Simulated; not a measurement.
# SnSe (Pnma): the gap up the ladder of methods, part 2 of 2

Wanted: a ladder of band gaps for SnSe (Pnma), from density functionals to G0W0.

Density functionals, hybrids and G0W0, plane waves, PAW. Known limits of the many-body steps: finite bands, screening cutoff and k mesh; no spin-orbit coupling in G0W0; large ε∞ on the G0W0 mesh.

So far. Step 4 (PBE+SOC on the 2×6×6 mesh): Over mesh and listed points the gap is 0.426 eV, from k = (0.000, 0.000, 0.350) to k = (0.000, 0.333, 0.000). The least direct gap found is 0.638 eV, at k = (0.000, 0.333, 0.000). PBE+SOC against PBE: 0.426 − 0.453 = −0.027 eV, with the same mesh, set of files (read in its fully relativistic form for the spin-orbit run) and cutoff, and both edges at the same k points.

In doubt: masses and optical values from hybrid runs of this build are listed as unsure (step 8), which bears on the screening that GW takes from such a start; the program warns that the response may not be converged on this k-mesh (in some of the runs), which bears on dielectric and field responses.

### Step 6. PBE0 on the 2×4×4 mesh

PBE0 mixes in a quarter of exact exchange at all distances.

This step: DFT, PBE0, plane waves, PAW.

Contents of input.yaml:

```yaml
crystal:
  lattice:
    - [11.5022, 0.0, 0.0]
    - [0.0, 4.154, 0.0]
    - [0.0, 0.0, 4.4445]
  atoms:
    - { symbol: Sn, position: [0.6180906623, 0.75, 0.397535038] }
    - { symbol: Sn, position: [0.8819093377, 0.25, 0.897535038] }
    - { symbol: Sn, position: [0.3819093377, 0.25, 0.602464962] }
    - { symbol: Sn, position: [0.1180906623, 0.75, 0.102464962] }
    - { symbol: Se, position: [0.1433532693, 0.25, 0.5232051378] }
    - { symbol: Se, position: [0.6433532693, 0.25, 0.9767948622] }
    - { symbol: Se, position: [0.3566467307, 0.75, 0.0232051378] }
    - { symbol: Se, position: [0.8566467307, 0.75, 0.4767948622] }
kpoints:
  mp_grid: { grid: [2, 4, 4] }
  band_path:
    path:
      - [0.0, 0.0, 0.0]
      - [0.5, 0.0, 0.0]
      - [0.5, 0.5, 0.0]
      - [0.0, 0.5, 0.0]
      - [0.0, 0.0, 0.5]
      - [0.5, 0.0, 0.5]
      - [0.5, 0.5, 0.5]
      - [0.0, 0.5, 0.5]
      - [0.0, 0.0, 0.35]
      - [0.0, 0.3333333333, 0.0]
    npoints: 1
hamiltonian:
  xc: pbe0
scf:
  occupations: { method: fixed }
  n_extra_bands: 6
output:
  eigenvalues: true
```

Launch:

```bash
dft run input.yaml --threads 3 --pin off --max-ram 92160MiB --backend cuda --events-out ev --progress --plain --runs-dir out --devices 1 --max-vram 13GiB
```

Numbers of over 12 decimals in the logs are rounded to 6 here.

The program printed:

```text
[...]
GPUs: using 1 of 1 available (devices: 1).
[...]
GPU FFT provider: cuFFT
GPU libraries: cuBLAS 13.8.2, cuFFT 12.4.0, cuSOLVER 12.3.4
Crystal: 8 atoms, lattice volume = 212.359 Å³
Basis set: ecut = 420 eV, 4145 PW (Γ)
Bands: 66, of which v1, the nominal top of the filled ones, is band 60 counted from 1 (59 counted from 0)
Symmetry: 8 space group operations
[...]
k-points: 18 of 32
[...]
Fermi energy:    8.388627 eV
[...]
--- Band table (eV; the first three rows and the last of 18) ---
  k-point 0: bands = [... 56 lower, 6.6269, 7.1025, 7.5832, 7.8290, 10.1717, 12.6684, 12.7579, 12.8032, ... 2 higher]
  k-point 1: bands = [... 56 lower, 7.0961, 7.3037, 7.8049, 8.2314, 10.5392, 10.9416, 11.8496, 11.9005, ... 2 higher]
  k-point 2: bands = [... 56 lower, 7.7418, 7.7418, 8.3829, 8.3829, 10.7947, 10.7947, 11.2038, 11.2038, ... 2 higher]
  k-point 17: bands = [... 56 lower, 6.6565, 6.6565, 6.6565, 6.6565, 12.1181, 12.1181, 12.1181, 12.1181, ... 2 higher]
[key lines of the parts left out:]
Free energy (F): -45995.556036 eV
```

The job ended after 67 s (1 × NVIDIA H100 80GB HBM3 (shared by 6 runs) with 3 threads of AMD EPYC 7R13 (Zen 3), shared host; peak memory 1.6 GiB; 1.9 min of CPU time).

This step gave:

| Quantity | Value |
| --- | --- |
| gap | 1.279 eV |
| valence top at | k = (0.000, 0.000, 0.350) |
| conduction bottom at | k = (0.000, 0.333, 0.000) |
| least direct gap | 1.445 eV |
| exact-exchange fraction | 0.25 |

Over mesh and listed points the gap is 1.279 eV, from k = (0.000, 0.000, 0.350) to k = (0.000, 0.333, 0.000). The least direct gap found is 1.445 eV, at k = (0.000, 0.333, 0.000). On the 2×4×4 mesh alone the same run gives 1.783 eV, so that mesh misses an edge of PBE0: 1.783 − 1.279 = +0.504 eV. PBE0 against HSE06: 1.279 − 0.862 = +0.417 eV, with the same mesh, files and cutoff, and both edges at the same k points.

### Step 7. G0W0@PBE, 2×4×4 mesh, 975 empty bands, screening to 160 eV

G0W0 replaces the xc potential by a self-energy built once from the orbitals of the start. Levels are corrected in the window of bands that the input names, at points of the mesh.

This step: G0W0 on PBE, plane waves, PAW.

Changes to input.yaml since step 6:

```diff
@@ -16,21 +16,11 @@
   mp_grid: { grid: [2, 4, 4] }
-  band_path:
-    path:
-      - [0.0, 0.0, 0.0]
-      - [0.5, 0.0, 0.0]
-      - [0.5, 0.5, 0.0]
-      - [0.0, 0.5, 0.0]
-      - [0.0, 0.0, 0.5]
-      - [0.5, 0.0, 0.5]
-      - [0.5, 0.5, 0.5]
-      - [0.0, 0.5, 0.5]
-      - [0.0, 0.0, 0.35]
-      - [0.0, 0.3333333333, 0.0]
-    npoints: 1
 hamiltonian:
-  xc: pbe0
+  xc: pbe
 scf:
   occupations: { method: fixed }
-  n_extra_bands: 6
-output:
-  eigenvalues: true
+gw:
+  n_empty_bands: 975
+  ecut_chi: 160.0
+  qp_bands: [v2, c2]
+  qp_kpoints: band_edges
+  screening: { model: contour_deformation }
```

The program printed:

```text
GPUs: using 1 of 1 available (devices: 1).
[...]
GPU FFT provider: cuFFT
GPU libraries: cuBLAS 13.8.2, cuFFT 12.4.0, cuSOLVER 12.3.4
Crystal: 8 atoms, lattice volume = 212.359 Å³
Basis set: ecut = 420 eV, 4145 PW (Γ)
Bands: 72, of which v1, the nominal top of the filled ones, is band 60 counted from 1 (59 counted from 0)
Symmetry: 8 space group operations
[...]
k-points: 18 of 32
[...]
1    62     10.4823    -9.1823    -3.4348   -12.4780  0.7689    10.3434    10.3431  root
[...]
15    59      8.0902   -14.9801     0.7902   -13.6688  0.7478     7.5627     7.5691  root
    15    60      8.0902   -14.9801     0.7902   -13.6688  0.7478     7.5627     7.5691  root
    15    61     10.4917    -9.7102    -3.4925   -13.0588  0.7648    10.3480    10.3477  root
    15    62     10.4917    -9.7102    -3.4925   -13.0588  0.7648    10.3480    10.3477  root
[key lines of the parts left out:]
SCF converged after 7 iterations
Free energy (F): -45976.622191 eV
Fermi energy:    8.893116 eV
```

It took 1.7 min on 1 × NVIDIA H100 80GB HBM3 (shared by 6 runs) with 3 threads; peak memory 5.1 GiB.

This step gave:

```
bands summed                                    : 1035
RPA ε∞ on this mesh (eigenvalues)               : 15.43, 16.81, 25.16
plane waves in the screening matrix             : 1003
G0W0 gap over the corrected points              : 1.152 eV
k of the valence top                            : 0, 0, -0.5
k of the conduction bottom                      : 0, 0, 0
starting gap on the mesh                        : 0.8500 eV
Z at the valence top                            : 0.7572
Z at the conduction bottom                      : 0.7724
least direct G0W0 gap over the corrected points : 1.543 eV
```

Over 12 of 18 irreducible mesh points the G0W0 gap is 1.152 eV, from k = (0.000, 0.000, -0.500) to k = Γ. The PBE gap of this run on the mesh is 0.850 eV. Other states bound it: the two that bound the G0W0 gap lie 0.862 eV apart in PBE, so state for state the correction is 1.152 − 0.862 = +0.290 eV, while gap against gap it is 1.152 − 0.850 = +0.302 eV.

### Step 8. G0W0@HSE06, 2×4×4 mesh, 453 empty bands, screening to 96 eV

This step: G0W0 on HSE06, plane waves, PAW.

Changes to input.yaml since step 7:

```diff
@@ -17,3 +17,3 @@
 hamiltonian:
-  xc: pbe
+  xc: hse06
 scf:
@@ -21,4 +21,4 @@
 gw:
-  n_empty_bands: 975
-  ecut_chi: 160.0
+  n_empty_bands: 453
+  ecut_chi: 96
   qp_bands: [v2, c2]
```

The program printed:

```text
GPUs: using 1 of 1 available (devices: 1).
[...]
GPU FFT provider: cuFFT
GPU libraries: cuBLAS 13.8.2, cuFFT 12.4.0, cuSOLVER 12.3.4
Crystal: 8 atoms, lattice volume = 212.359 Å³
Basis set: ecut = 420 eV, 4145 PW (Γ)
Bands: 72, of which v1, the nominal top of the filled ones, is band 60 counted from 1 (59 counted from 0)
Symmetry: 8 space group operations
[...]
k-points: 18 of 32
[...]
1    61     10.2293    -8.3471    -3.3975   -11.6953  0.7923    10.1800    10.1800  root
     1    62     10.6542    -8.7992    -3.3177   -12.0918  0.7918    10.6291    10.6291  root
[...]
15    59      7.7288   -14.9884     0.9340   -13.9687  0.7733     7.6430     7.6432  root
    15    60      7.7288   -14.9884     0.9340   -13.9687  0.7733     7.6430     7.6432  root
    15    61     10.6632    -9.2758    -3.3256   -12.5757  0.7882    10.6376    10.6375  root
    15    62     10.6632    -9.2758    -3.3256   -12.5757  0.7882    10.6376    10.6375  root
[key lines of the parts left out:]
Free energy (F): -45998.867724 eV
Fermi energy:    8.675014 eV
```

Elapsed: 2 min, on 1 × NVIDIA H100 80GB HBM3 (shared by 6 runs) with 3 threads; peak memory 3.1 GiB; 2.7 min of CPU time.

Numbers from this step:

* bands summed: 513
* RPA ε∞ on this mesh (eigenvalues): 12.19, 13.34, 16.70
* plane waves in the screening matrix: 459
* G0W0 gap over the corrected points: 1.227 eV
* k of the valence top: -0.5, 0, -0.5
* k of the conduction bottom: 0, 0, 0
* starting gap on the mesh: 1.194 eV
* Z at the valence top: 0.7819
* Z at the conduction bottom: 0.7943
* least direct G0W0 gap over the corrected points: 1.671 eV

Over 9 of 18 irreducible mesh points the G0W0 gap is 1.227 eV, from k = (-0.500, 0.000, -0.500) to k = Γ. The HSE06 gap of this run on the mesh is 1.194 eV. The two states that bound the G0W0 gap lie that far apart at the start, so the correction of the gap is 1.227 − 1.194 = +0.033 eV. G0W0@HSE06 against G0W0@PBE with 513 bands (a further run, in the table below): 1.227 − 1.072 = +0.155 eV, with the same mesh, files and cutoffs, and both edges at the same k points.

### Step 9. G0W0@LDA, 2×4×4 mesh, 453 empty bands, screening to 96 eV

This step: G0W0 on LDA, plane waves, PAW.

Changes to input.yaml since step 8:

```diff
@@ -17,3 +17,3 @@
 hamiltonian:
-  xc: hse06
+  xc: lda
 scf:
```

The program printed:

```text
GPUs: using 1 of 1 available (devices: 1).
[...]
GPU FFT provider: cuFFT
GPU libraries: cuBLAS 13.8.2, cuFFT 12.4.0, cuSOLVER 12.3.4
Crystal: 8 atoms, lattice volume = 212.359 Å³
Basis set: ecut = 420 eV, 4145 PW (Γ)
Bands: 72, of which v1, the nominal top of the filled ones, is band 60 counted from 1 (59 counted from 0)
Symmetry: 8 space group operations
[...]
k-points: 18 of 32
[...]
1    62     10.0742    -9.3249    -3.3119   -12.9593  0.7677    10.3984    10.3967  root
[...]
15    59      7.7270   -15.0263     0.8884   -14.0722  0.7466     7.6612     7.6613  root
    15    60      7.7270   -15.0263     0.8884   -14.0722  0.7466     7.6612     7.6613  root
    15    61     10.0864    -9.8262    -3.3761   -13.5333  0.7638    10.4194    10.4174  root
    15    62     10.0864    -9.8262    -3.3761   -13.5333  0.7638    10.4194    10.4174  root
[key lines of the parts left out:]
SCF converged after 7 iterations
Free energy (F): -45054.572363 eV
Fermi energy:    8.498996 eV
```

Wall time 87 s (1 × NVIDIA H100 80GB HBM3 (shared by 6 runs) with 3 threads); peak memory 2.4 GiB; 2.3 min of CPU time.

Numbers from this step:

```
bands summed                                    : 513
RPA ε∞ on this mesh (eigenvalues)               : 15.89, 17.22, 26.77
plane waves in the screening matrix             : 459
G0W0 gap over the corrected points              : 1.079 eV
k of the valence top                            : -0.5, 0, -0.5
k of the conduction bottom                      : 0, 0, 0
starting gap on the mesh                        : 0.8406 eV
Z at the valence top                            : 0.7559
Z at the conduction bottom                      : 0.7713
least direct G0W0 gap over the corrected points : 1.483 eV
```

Over 12 of 18 irreducible mesh points the G0W0 gap is 1.079 eV, from k = (-0.500, 0.000, -0.500) to k = Γ. The LDA gap of this run on the mesh is 0.841 eV. The two states that bound the G0W0 gap lie that far apart at the start, so the correction of the gap is 1.079 − 0.841 = +0.238 eV. G0W0@LDA against G0W0@HSE06 with 513 bands: 1.079 − 1.227 = −0.148 eV, with the same mesh, files and cutoffs, and both edges at the same k points.

### Step 10. Gap and time by level

Each gap is the least one over the points named; times are wall times on shared hosts, not benchmarks. A G0W0 time includes the run's own self-consistent start. Runs with listed points see these and the mesh alone, so an edge that moves elsewhere is missed. Rows marked * are further runs, not shown as steps, whose inputs differ from the G0W0 step on the same start in the columns given; solver thresholds can differ too.

| level | mesh | files, cutoff | bands summed, screening | points | gap (eV) | valence top | conduction bottom | least direct gap (eV) | time |
| --- | --- | --- | --- | --- | --- | --- | --- | --- | --- |
| LDA | 2×6×6 | soft_2 PAW, 420 eV | - | mesh and listed points | 0.381 | (0.000, 0.000, 0.350) | (0.000, 0.333, 0.000) | 0.609 | 9.7 s |
| PBE | 2×6×6 | soft_2 PAW, 420 eV | - | mesh and path | 0.453 | (0.000, 0.000, 0.350) | (0.000, 0.333, 0.000) | 0.654 | 7.3 s |
| PBE+SOC | 2×6×6 | soft_2 PAW, 420 eV | - | mesh and listed points | 0.426 | (0.000, 0.000, 0.350) | (0.000, 0.333, 0.000) | 0.638 | 13 s |
| HSE06 | 2×4×4 | soft_2 PAW, 420 eV | - | mesh and listed points | 0.862 | (0.000, 0.000, 0.350) | (0.000, 0.333, 0.000) | 1.044 | 45 s |
| PBE0 | 2×4×4 | soft_2 PAW, 420 eV | - | mesh and listed points | 1.279 | (0.000, 0.000, 0.350) | (0.000, 0.333, 0.000) | 1.445 | 67 s |
| G0W0@PBE* | 2×4×4 | soft_2 PAW, 420 eV | 220, 48 eV | 12 of 18 irreducible mesh points | 0.944 | (-0.500, 0.000, -0.500) | Γ | 1.390 | 26 s |
| G0W0@PBE* | 2×4×4 | soft_2 PAW, 420 eV | 513, 96 eV | 12 of 18 irreducible mesh points | 1.072 | (-0.500, 0.000, -0.500) | Γ | 1.482 | 41 s |
| G0W0@PBE | 2×4×4 | soft_2 PAW, 420 eV | 1035, 160 eV | 12 of 18 irreducible mesh points | 1.152 | (0.000, 0.000, -0.500) | Γ | 1.543 | 1.7 min |
| G0W0@HSE06 | 2×4×4 | soft_2 PAW, 420 eV | 513, 96 eV | 9 of 18 irreducible mesh points | 1.227 | (-0.500, 0.000, -0.500) | Γ | 1.671 | 2 min |
| G0W0@LDA | 2×4×4 | soft_2 PAW, 420 eV | 513, 96 eV | 12 of 18 irreducible mesh points | 1.079 | (-0.500, 0.000, -0.500) | Γ | 1.483 | 87 s |

Computed less measured, in eV, for the reports listed at the start; nothing is added to the computed values:

```
                                           row  computed (eV)  1.07 eV (2024)  0.99 eV (2024)  0.8 eV (2018)  0.86 eV (quoted 2017)  0.923 eV (quoted 2016)
                                      LDA, gap          0.381          −0.689          −0.609         −0.419                 −0.479                  −0.542
                                      PBE, gap          0.453          −0.617          −0.537         −0.347                 −0.407                  −0.470
                                  PBE+SOC, gap          0.426          −0.644          −0.564         −0.374                 −0.434                  −0.497
                                    HSE06, gap          0.862          −0.208          −0.128         +0.062                 +0.002                  −0.061
                                     PBE0, gap          1.279          +0.209          +0.289         +0.479                 +0.419                  +0.356
             G0W0@PBE (1035 bands, 2×4×4), gap          1.152          +0.082          +0.162         +0.352                 +0.292                  +0.229
                               G0W0@HSE06, gap          1.227          +0.157          +0.237         +0.427                 +0.367                  +0.304
                                 G0W0@LDA, gap          1.079          +0.009          +0.089         +0.279                 +0.219                  +0.156
G0W0@PBE (1035 bands, 2×4×4), least direct gap          1.543          +0.473          +0.553         +0.743                 +0.683                  +0.620
                  G0W0@HSE06, least direct gap          1.671          +0.601          +0.681         +0.871                 +0.811                  +0.748
                    G0W0@LDA, least direct gap          1.483          +0.413          +0.493         +0.683                 +0.623                  +0.560
```

### Step 11. Summary of results

| Item | Value |
| --- | --- |
| LDA, over mesh and listed points | 0.381 eV |
| PBE, over mesh and path | 0.453 eV |
| PBE+SOC, over mesh and listed points | 0.426 eV |
| HSE06, over mesh and listed points | 0.862 eV |
| PBE0, over mesh and listed points | 1.279 eV |
| G0W0@PBE (1035 bands, 2×4×4), over 12 of 18 irreducible mesh points | 1.152 eV |
| G0W0@HSE06, over 9 of 18 irreducible mesh points | 1.227 eV |
| G0W0@LDA, over 12 of 18 irreducible mesh points | 1.079 eV |
| known limits | finite bands, screening cutoff and k mesh; no spin-orbit coupling in G0W0; large ε∞ on the G0W0 mesh |

In words: The rows run from 0.381 eV (LDA) to 1.279 eV (PBE0). They differ in mesh, bands and screening cutoff of G0W0 and the points over which the gap was sought as well as in level, so only pairs that share these are like for like. PBE against LDA: 0.453 − 0.381 = +0.072 eV, with the same mesh, files and cutoff, and both edges at the same k points. PBE+SOC against PBE: 0.426 − 0.453 = −0.027 eV, with the same mesh, set of files (read in its fully relativistic form for the spin-orbit run) and cutoff, and both edges at the same k points. The spin-orbit run sees mesh and listed points alone, so its gap is an upper bound: the coupling can move an edge off these points, and the change over the zone, its sign included where it is small, is not known. PBE0 against HSE06: 1.279 − 0.862 = +0.417 eV, with the same mesh, files and cutoff, and both edges at the same k points. G0W0@HSE06 against G0W0@PBE with 513 bands: 1.227 − 1.072 = +0.155 eV, with the same mesh, files and cutoffs, and both edges at the same k points. G0W0@LDA against G0W0@HSE06 with 513 bands: 1.079 − 1.227 = −0.148 eV, with the same mesh, files and cutoffs, and both edges at the same k points. G0W0@PBE (1035 bands, 2×4×4) moves the gap of its own start on the mesh by 1.152 − 0.850 = +0.302 eV, with other states at the edges (they lie 0.862 eV apart at the start). Over mesh and path, PBE puts the valence top at k = (0.000, 0.000, 0.350) and conduction bottom at k = (0.000, 0.333, 0.000), where no G0W0 correction was computed. The G0W0 gap over the whole zone is therefore not known from this run; at its settings it can only be equal to or under the 1.152 eV found, and no correction is carried over from another point. For the start itself the gap is 0.453 eV over mesh and path and 0.850 eV on the mesh of the G0W0 run, in runs that differ in mesh (2×6×6 and 2×4×4). G0W0@HSE06 moves the gap of its own start on the mesh by 1.227 − 1.194 = +0.033 eV, between the same two levels. Over mesh and listed points, HSE06 puts the valence top at k = (0.000, 0.000, 0.350) and conduction bottom at k = (0.000, 0.333, 0.000), where no G0W0 correction was computed. The G0W0 gap over the whole zone is therefore not known from this run; at its settings it can only be equal to or under the 1.227 eV found, and no correction is carried over from another point. For the start itself the gap is 0.862 eV over mesh and listed points and 1.194 eV on the mesh of the G0W0 run. G0W0@LDA moves the gap of its own start on the mesh by 1.079 − 0.841 = +0.238 eV, between the same two levels. Over mesh and listed points, LDA puts the valence top at k = (0.000, 0.000, 0.350) and conduction bottom at k = (0.000, 0.333, 0.000), where no G0W0 correction was computed. The G0W0 gap over the whole zone is therefore not known from this run; at its settings it can only be equal to or under the 1.079 eV found, and no correction is carried over from another point. For the start itself the gap is 0.381 eV over mesh and listed points and 0.841 eV on the mesh of the G0W0 run, in runs that differ in mesh (2×6×6 and 2×4×4). What spin-orbit coupling does to the G0W0 levels was not computed, so no sum with the G0W0 gap is formed. Against experiment, G0W0@PBE (1035 bands, 2×4×4) at 1.152 eV lies +0.082 eV from 1.07 eV (2024), +0.162 eV from 0.99 eV (2024), +0.352 eV from 0.8 eV (2018), +0.292 eV from 0.86 eV (quoted 2017) and +0.229 eV from 0.923 eV (quoted 2016). The reports themselves run from 0.8 eV to 1.07 eV. The differences hold parts that these runs do not separate: finite bands, cutoffs and mesh, points of the zone that were not corrected, the start of G0W0, spin-orbit coupling missing from it, static nuclei, no electron-hole attraction, and what each experiment reads as the gap. How much each gives is not known from the steps shown. For G0W0@PBE: from 220 bands and 48 eV to 1035 bands and 160 eV the gap moves by 1.152 − 0.944 = +0.208 eV (rung by rung 0.944, 1.072, 1.152 eV); bands and screening cutoff rise together, so their parts are not told apart. The states that bound the gap change along the series, so no limit is drawn and it is not known. The other G0W0 rows are shown at one basis each (513 bands), so their distance from the limit is not known here. The G0W0 runs are scalar-relativistic. The largest eigenvalue of the RPA ε∞ is large: 25 in G0W0@PBE (2×4×4, 1035 bands), 27 in G0W0@LDA (2×4×4, 513 bands), 25 in G0W0@PBE (2×4×4, 220 bands) and 25 in G0W0@PBE (2×4×4, 513 bands). A perturbation-theory run of this series on PBE, not shown as a step (2×6×6 (response on 1008 points) mesh, soft_2 PAW), gives 19.0, 20.7 and 23.6 (stated error 0.9). No pair of G0W0 runs that differ in the mesh alone is shown (2×4×4 is a supercell whose nearest images lie 17 Å apart), so the error from the mesh is not known here. G0W0@PBE runs of this series with other atomic data on the same mesh, not shown as steps, give 1.060 eV (hard PAW, 640 eV, 529 bands, screening to 96 eV; the table's row with the same empty bands and screening cutoff has 1.072 eV); where bands and cutoffs differ too, the part of the files is not isolated. Failed or unusable runs of this series, left out of the table: DDH-PBE0 (2×4×4 mesh, soft_2 PAW files) reached its time limit after 19 min.

[Paths, hosts, dates, memory and timing lines, banners, echoed tables and standing remarks are left out of the program output.]

[Logs are printed without paths, hosts, clocks, repeated set-up lines and the standing remarks that a program may print on its own settings, such as how far it seeks lower states.]

[Runs of the session that timed out or met a known fault of the program may be left out.]

[Cells called generated may have been cut or substituted from an entry of the Crystallography Open Database or the Materials Project.]

[Hosts, paths, dates, database ids (printed as entryN), source tags and the programs' standing remarks are cut or masked in the printed files.]

[Where an RPA ε∞ is given, it is that of the G0W0 mesh and is not shown converged in it. Names of k-points follow the symmetry that the program found, which can be lower than the space group named. Band edges on a path are those of the sampled points; other points can move an edge, and change direct to indirect where valleys lie close.]

[Hybrid gaps are those of their k-mesh and are not shown converged in it.]
